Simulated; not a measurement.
# K2TiF6 (P-3m1): the host for defect calculations, part 2 of 2

Aim: the runs on the perfect crystal K2TiF6 (P-3m1) that a defect calculation needs first.

Plane-wave PAW DFT, PBEsol; relaxation of the defect-free supercell from its symmetric sites (the session's first sound run).

So far: Set-up; Defect free supercell relaxed from its symmetric sites.

## Step 3: Defect free supercell relaxed from displaced atoms

This step: plane-wave PAW DFT, PBEsol; relaxation of the defect-free supercell from random displacements, a test of the host's stability.

pristine.rattled/input.yaml

```yaml
crystal:
  lattice:
    - [8.5671013873, 4.9462182921, 0.0]
    - [-8.5671013873, 4.9462182921, 0.0]
    - [0.0, 0.0, 9.2707957532]
  atoms:
    - { symbol: K, position: [0.0, 0.6666666667, 0.3499060647] }
    - { symbol: K, position: [0.3333333333, 0.3333333333, 0.3499060647] }
    - { symbol: K, position: [0.6666666667, 0.0, 0.3499060647] }
    - { symbol: K, position: [0.0, 0.3333333333, 0.1500939353] }
    - { symbol: K, position: [0.3333333333, 0.0, 0.1500939353] }
    - { symbol: K, position: [0.6666666667, 0.6666666667, 0.1500939353] }
    - { symbol: Ti, position: [0.0, 0.0, 0.0] }
    - { symbol: Ti, position: [0.3333333333, 0.6666666667, 0.0] }
    - { symbol: Ti, position: [0.6666666667, 0.3333333333, 0.0] }
    - { symbol: F, position: [0.157071232, 0.0, 0.3872770639] }
    - { symbol: F, position: [0.4904045653, 0.6666666667, 0.3872770639] }
    - { symbol: F, position: [0.8237378986, 0.3333333333, 0.3872770639] }
    - { symbol: F, position: [0.0, 0.157071232, 0.3872770639] }
    - { symbol: F, position: [0.3333333333, 0.8237378986, 0.3872770639] }
    - { symbol: F, position: [0.6666666667, 0.4904045653, 0.3872770639] }
    - { symbol: F, position: [0.1762621014, 0.5095954347, 0.3872770639] }
    - { symbol: F, position: [0.5095954347, 0.1762621014, 0.3872770639] }
    - { symbol: F, position: [0.842928768, 0.842928768, 0.3872770639] }
    - { symbol: F, position: [0.157071232, 0.157071232, 0.1127229361] }
    - { symbol: F, position: [0.4904045653, 0.8237378986, 0.1127229361] }
    - { symbol: F, position: [0.8237378986, 0.4904045653, 0.1127229361] }
    - { symbol: F, position: [0.1762621014, 0.6666666667, 0.1127229361] }
    - { symbol: F, position: [0.5095954347, 0.3333333333, 0.1127229361] }
    - { symbol: F, position: [0.842928768, 0.0, 0.1127229361] }
    - { symbol: F, position: [0.0, 0.842928768, 0.1127229361] }
    - { symbol: F, position: [0.3333333333, 0.5095954347, 0.1127229361] }
    - { symbol: F, position: [0.6666666667, 0.1762621014, 0.1127229361] }
    - { symbol: K, position: [0.0, 0.6666666667, 0.8499060647] }
    - { symbol: K, position: [0.3333333333, 0.3333333333, 0.8499060647] }
    - { symbol: K, position: [0.6666666667, 0.0, 0.8499060647] }
    - { symbol: K, position: [0.0, 0.3333333333, 0.6500939353] }
    - { symbol: K, position: [0.3333333333, 0.0, 0.6500939353] }
    - { symbol: K, position: [0.6666666667, 0.6666666667, 0.6500939353] }
    - { symbol: Ti, position: [0.0, 0.0, 0.5] }
    - { symbol: Ti, position: [0.3333333333, 0.6666666667, 0.5] }
    - { symbol: Ti, position: [0.6666666667, 0.3333333333, 0.5] }
    - { symbol: F, position: [0.157071232, 0.0, 0.8872770639] }
    - { symbol: F, position: [0.4904045653, 0.6666666667, 0.8872770639] }
    - { symbol: F, position: [0.8237378986, 0.3333333333, 0.8872770639] }
    - { symbol: F, position: [0.0, 0.157071232, 0.8872770639] }
    - { symbol: F, position: [0.3333333333, 0.8237378986, 0.8872770639] }
    - { symbol: F, position: [0.6666666667, 0.4904045653, 0.8872770639] }
    - { symbol: F, position: [0.1762621014, 0.5095954347, 0.8872770639] }
    - { symbol: F, position: [0.5095954347, 0.1762621014, 0.8872770639] }
    - { symbol: F, position: [0.842928768, 0.842928768, 0.8872770639] }
    - { symbol: F, position: [0.157071232, 0.157071232, 0.6127229361] }
    - { symbol: F, position: [0.4904045653, 0.8237378986, 0.6127229361] }
    - { symbol: F, position: [0.8237378986, 0.4904045653, 0.6127229361] }
    - { symbol: F, position: [0.1762621014, 0.6666666667, 0.6127229361] }
    - { symbol: F, position: [0.5095954347, 0.3333333333, 0.6127229361] }
    - { symbol: F, position: [0.842928768, 0.0, 0.6127229361] }
    - { symbol: F, position: [0.0, 0.842928768, 0.6127229361] }
    - { symbol: F, position: [0.3333333333, 0.5095954347, 0.6127229361] }
    - { symbol: F, position: [0.6666666667, 0.1762621014, 0.6127229361] }
basis:
  ecutwfc: 420
  xc_grid: 2
hamiltonian:
  xc: pbesol
kpoints:
  mp_grid: { grid: [1, 1, 1], shift: [0.25, 0.25, 0.25] }
scf:
  occupations: { method: fermi_dirac, width: 0.01 }
  max_iter: 80
output:
  forces: true
relax:
  f_tol: 0.01
  max_steps: 120
  random_displacement: { amplitude: 0.08, seed: 7680 }
checkpoint:
  write: "../pristine.rattled.run"
  compress: false
  write_wavefunctions: false
  write_every: 100000
```

Launch:

```
$ dft run input.yaml --threads 8 --pin off --max-ram 13189MiB --backend cpu --events-out ev --progress --plain --runs-dir out
```

Numbers of over 12 decimals in the logs are rounded to 6 here.

What it wrote:

```text
[...]
Crystal: 54 atoms, lattice volume = 785.695 Å³
Basis set: ecut = 420 eV, 15427 PW (Γ), exchange–correlation on 144×144×128 points (8 copies of the dense FFT grid, shifted against one another)
Bands: 270, of which v1, the nominal top of the filled ones, is band 216 counted from 1 (215 counted from 0)
Symmetry: 1 space group operations
k-points: 1
[...]
SCF iter   1: F=—  HF=-61926.545478 eV  |F-HF|=—  |Δ(HF+E_count)|=         —  Δρ=1.35e-2  dr2=9.80e-1  ethr=1.77e-3  ⟨swp⟩=6.0  Hψ=1117  notcnv=0  defer=16
[...]
SCF iter   8: F=-61926.300325 eV  HF=-61926.300325 eV  |F-HF|=3.22e-8  |Δ(HF+E_count)|=   8.32e-8  Δρ=8.43e-6  dr2=6.23e-7  ethr=5.79e-10  ⟨swp⟩=4.0  Hψ=721  notcnv=0
SCF 1 converged in 8 iterations: F = -61926.300325 eV  dr2 = 6.23e-7
[...]
relax step   1: F+E_penalty+E_count = -61926.30032512 eV  Δ(F+E_penalty+E_count) = +0.000e0 eV  max|allowed force component| = 3.305e0 eV/Å  Δτ_max = 0.0000 Å  (8 SCF iters, dr2 threshold 2.50e-6 eV, accepted)
[... the SCF cycles and remarks between the steps are left out from here to the last step ...]
relax step   2: F+E_penalty+E_count = -61927.43638355 eV  Δ(F+E_penalty+E_count) = -1.136e0 eV  max|allowed force component| = 1.330e0 eV/Å  Δτ_max = 0.1979 Å  (8 SCF iters, dr2 threshold 1.00e-4 eV, accepted)
relax step   3: F+E_penalty+E_count = -61927.81470778 eV  Δ(F+E_penalty+E_count) = -3.783e-1 eV  max|allowed force component| = 2.381e-2 eV/Å  Δτ_max = 0.1312 Å  (8 SCF iters, dr2 threshold 1.00e-4 eV, accepted)
relax step   4: F+E_penalty+E_count = -61927.81470959 eV  Δ(F+E_penalty+E_count) = -1.802e-6 eV  max|allowed force component| = 2.373e-2 eV/Å  Δτ_max = 0.0000 Å  (4 SCF iters, accepted)
SCF iter   1: F=—  HF=-61927.825487 eV  |F-HF|=—  |Δ(HF+E_count)|=         —  Δρ=1.65e-3  dr2=2.40e-2  ethr=1.01e-4  ⟨swp⟩=3.0  Hψ=421  notcnv=0  defer=36
[...]
SCF iter   8: F=-61927.817190 eV  HF=-61927.817190 eV  |F-HF|=1.19e-8  |Δ(HF+E_count)|=   2.12e-7  Δρ=2.91e-6  dr2=5.28e-8  ethr=2.31e-11  ⟨swp⟩=4.0  Hψ=783  notcnv=0
SCF 5 converged in 8 iterations: F = -61927.817190 eV  dr2 = 5.28e-8
relax step   5: F+E_penalty+E_count = -61927.81718995 eV  Δ(F+E_penalty+E_count) = -2.480e-3 eV  max|allowed force component| = 1.791e-3 eV/Å  Δτ_max = 0.0221 Å  (8 SCF iters, accepted)
SCF converged after 8 iterations
Free energy (F): -61927.817190 eV
[...]
Internal energy: -61927.817190 eV  (E = F + TS)
E sigma→0 (E₀):  -61927.817190 eV
Fermi energy:    4.119759 eV
[...]
--- Forces (eV/Å), atoms counted from 1 ---
  atom   1  K     -0.00100969     0.00008411    -0.00034171
  atom   2  K      0.00087063    -0.00026430     0.00033007
  atom   3  K      0.00101201     0.00074601    -0.00070370
  atom   4  K      0.00160051     0.00162436     0.00090188
  atom   5  K     -0.00034619    -0.00029943    -0.00024378
  atom   6  K     -0.00050931    -0.00175352     0.00105048
  atom   7  Ti    -0.00037000    -0.00003495    -0.00002723
  atom   8  Ti    -0.00057414     0.00090464    -0.00029056
  atom   9  Ti     0.00079831    -0.00019951     0.00078173
  atom  10  F      0.00073872    -0.00092473    -0.00013931
  atom  11  F      0.00047251     0.00040726    -0.00112563
  atom  12  F      0.00057259     0.00107977     0.00034246
  atom  13  F     -0.00059840    -0.00020715     0.00021564
  atom  14  F     -0.00060184     0.00006486    -0.00081659
  atom  15  F     -0.00093335     0.00080296     0.00035841
  atom  16  F      0.00039801    -0.00022031    -0.00038565
  atom  17  F     -0.00045750    -0.00056074    -0.00007690
  atom  18  F     -0.00039291    -0.00156600     0.00052429
  atom  19  F      0.00054247     0.00063010    -0.00039833
  atom  20  F      0.00005620     0.00062683    -0.00048270
  atom  21  F      0.00090300     0.00022399     0.00032292
  atom  22  F     -0.00026507    -0.00008681     0.00026775
  atom  23  F     -0.00022511     0.00099311     0.00038628
  atom  24  F     -0.00134809     0.00100215     0.00051427
  atom  25  F     -0.00011477    -0.00080795    -0.00023833
  atom  26  F      0.00116329    -0.00068115    -0.00049370
  atom  27  F      0.00048716    -0.00069976     0.00050781
  atom  28  K     -0.00106944    -0.00068505    -0.00009797
  atom  29  K      0.00081221     0.00074536     0.00179172
  atom  30  K      0.00023606     0.00010136    -0.00084484
  atom  31  K      0.00102162     0.00115689     0.00005108
  atom  32  K     -0.00036314    -0.00074656     0.00038459
  atom  33  K     -0.00002761    -0.00173770    -0.00126077
  atom  34  Ti    -0.00063146    -0.00023922     0.00011155
  atom  35  Ti     0.00001414     0.00038347    -0.00008362
  atom  36  Ti     0.00035618    -0.00025782    -0.00039434
  atom  37  F      0.00056345     0.00015224    -0.00035601
  atom  38  F      0.00046542     0.00033302    -0.00064646
  atom  39  F      0.00162280    -0.00013415     0.00003060
  atom  40  F     -0.00033050     0.00106825    -0.00041141
  atom  41  F     -0.00110060    -0.00002473    -0.00043494
  atom  42  F     -0.00069100     0.00110652     0.00009144
  atom  43  F     -0.00048255     0.00010515    -0.00073063
  atom  44  F     -0.00027026     0.00010194     0.00051520
  atom  45  F     -0.00114344    -0.00057653    -0.00022654
  atom  46  F      0.00064063     0.00030549    -0.00013905
  atom  47  F     -0.00027794     0.00084683    -0.00049035
  atom  48  F      0.00013272    -0.00009792     0.00091339
  atom  49  F     -0.00127441    -0.00045423    -0.00029344
  atom  50  F     -0.00090456    -0.00032245     0.00049351
  atom  51  F     -0.00085456    -0.00011638     0.00064862
  atom  52  F      0.00054819    -0.00162382     0.00067044
  atom  53  F      0.00038852     0.00036378    -0.00012448
  atom  54  F      0.00076009    -0.00063895     0.00010627
  max |Σ_I F_I| component: 1.34e-5 eV/Å
--- Relaxed structure (5 steps of the walk, 5 accepted, 0 SCFs on fresh bases) ---
  F+E_penalty+E_count = -61927.81718995 eV   max|allowed force component| = 1.791e-3 eV/Å
  atoms:
    - { symbol: K, position: [0.000843, 0.667736, 0.350066] }
    - { symbol: K, position: [0.334019, 0.334564, 0.349909] }
    - { symbol: K, position: [0.667269, 0.000959, 0.350135] }
    - { symbol: K, position: [0.000368, 0.334255, 0.149997] }
    - { symbol: K, position: [0.334108, 0.001129, 0.150172] }
    - { symbol: K, position: [0.667552, 0.667798, 0.150040] }
    - { symbol: Ti, position: [0.000715, 0.001006, 3.5194204178729515e-5] }
    - { symbol: Ti, position: [0.334006, 0.667650, 0.000488] }
    - { symbol: Ti, position: [0.667251, 0.334398, -0.000292] }
    - { symbol: F, position: [0.158205, 0.001634, 0.387329] }
    - { symbol: F, position: [0.491273, 0.667903, 0.387858] }
    - { symbol: F, position: [0.824532, 0.334530, 0.387052] }
    - { symbol: F, position: [0.000457, 0.158086, 0.387286] }
    - { symbol: F, position: [0.333879, 0.824776, 0.387906] }
    - { symbol: F, position: [0.667115, 0.491323, 0.386982] }
    - { symbol: F, position: [0.176981, 0.510577, 0.387832] }
    - { symbol: F, position: [0.510399, 0.177124, 0.387183] }
    - { symbol: F, position: [0.843963, 0.843861, 0.387293] }
    - { symbol: F, position: [0.157533, 0.158390, 0.112642] }
    - { symbol: F, position: [0.490951, 0.824914, 0.113153] }
    - { symbol: F, position: [0.824188, 0.491709, 0.112343] }
    - { symbol: F, position: [0.176737, 0.667474, 0.113048] }
    - { symbol: F, position: [0.509950, 0.334010, 0.112348] }
    - { symbol: F, position: [0.843278, 0.000461, 0.112631] }
    - { symbol: F, position: [0.001228, 0.844194, 0.112748] }
    - { symbol: F, position: [0.334237, 0.510763, 0.113266] }
    - { symbol: F, position: [0.667647, 0.177455, 0.112354] }
    - { symbol: K, position: [0.000933, 0.667779, 0.850032] }
    - { symbol: K, position: [0.333859, 0.334385, 0.849770] }
    - { symbol: K, position: [0.667301, 0.000979, 0.850175] }
    - { symbol: K, position: [0.000453, 0.334276, 0.650090] }
    - { symbol: K, position: [0.334183, 0.001167, 0.650054] }
    - { symbol: K, position: [0.667609, 0.667882, 0.650250] }
    - { symbol: Ti, position: [0.000844, 0.001173, 0.499945] }
    - { symbol: Ti, position: [0.334050, 0.667694, 0.500494] }
    - { symbol: Ti, position: [0.667391, 0.334442, 0.499748] }
    - { symbol: F, position: [0.158034, 0.001448, 0.887374] }
    - { symbol: F, position: [0.491264, 0.667866, 0.887898] }
    - { symbol: F, position: [0.824579, 0.334771, 0.887082] }
    - { symbol: F, position: [0.000134, 0.157810, 0.887345] }
    - { symbol: F, position: [0.333834, 0.824639, 0.887772] }
    - { symbol: F, position: [0.666911, 0.491272, 0.886994] }
    - { symbol: F, position: [0.177014, 0.510343, 0.887889] }
    - { symbol: F, position: [0.510357, 0.177082, 0.887058] }
    - { symbol: F, position: [0.843860, 0.843589, 0.887395] }
    - { symbol: F, position: [0.157682, 0.158467, 0.612661] }
    - { symbol: F, position: [0.491087, 0.824872, 0.613167] }
    - { symbol: F, position: [0.824493, 0.491774, 0.612246] }
    - { symbol: F, position: [0.176906, 0.667523, 0.613226] }
    - { symbol: F, position: [0.510212, 0.334262, 0.612401] }
    - { symbol: F, position: [0.843484, 0.000737, 0.612574] }
    - { symbol: F, position: [0.001281, 0.844285, 0.612603] }
    - { symbol: F, position: [0.334188, 0.510642, 0.613109] }
    - { symbol: F, position: [0.667695, 0.177523, 0.612493] }
```

It took 44 s on 8 threads of Arm Neoverse N1, shared host; peak memory 1.5 GiB; 5.4 min of CPU time.

Step by step:

```
step  energy less that of the first step (eV)  largest force component (eV/Å)
   1                                   0.0000                          3.3053
   2                                  -1.1361                          1.3305
   3                                  -1.5144                          0.0238
   4                                  -1.5144                          0.0237
   5                                  -1.5169                          0.0018
```

The relaxation ends 28 meV an atom lower than the displaced start, with a largest force component of 0.0018 eV/Å.

## Step 4: Outcome

```yaml
supercell_relaxed_in_its_symmetry_less_the_displaced_and_relaxed_one: 0.000 eV
```

What this shows: The energy fell by 1.517 eV from the randomly displaced start; against the sites as typed, F43 ends farthest off, by 0.01 Å, once the mean shift is taken out. The displaced cell ends within 0.01 eV of the symmetric one relaxed in its symmetry, so no lower structure shows in this supercell. All at zero temperature.

[Logs are printed without paths, hosts, clocks, repeated set-up lines and the standing remarks that a program may print on its own settings, such as how far it seeks lower states.]

[Hosts, paths, dates, database ids (printed as entryN), source tags and the programs' standing remarks are cut or masked in the printed files.]

[Runs of the host that timed out are not shown.]

[For some hosts the program warned that the k-mesh of the response run may be too coarse for force constants and the static dielectric constant; such warnings are not always shown.]
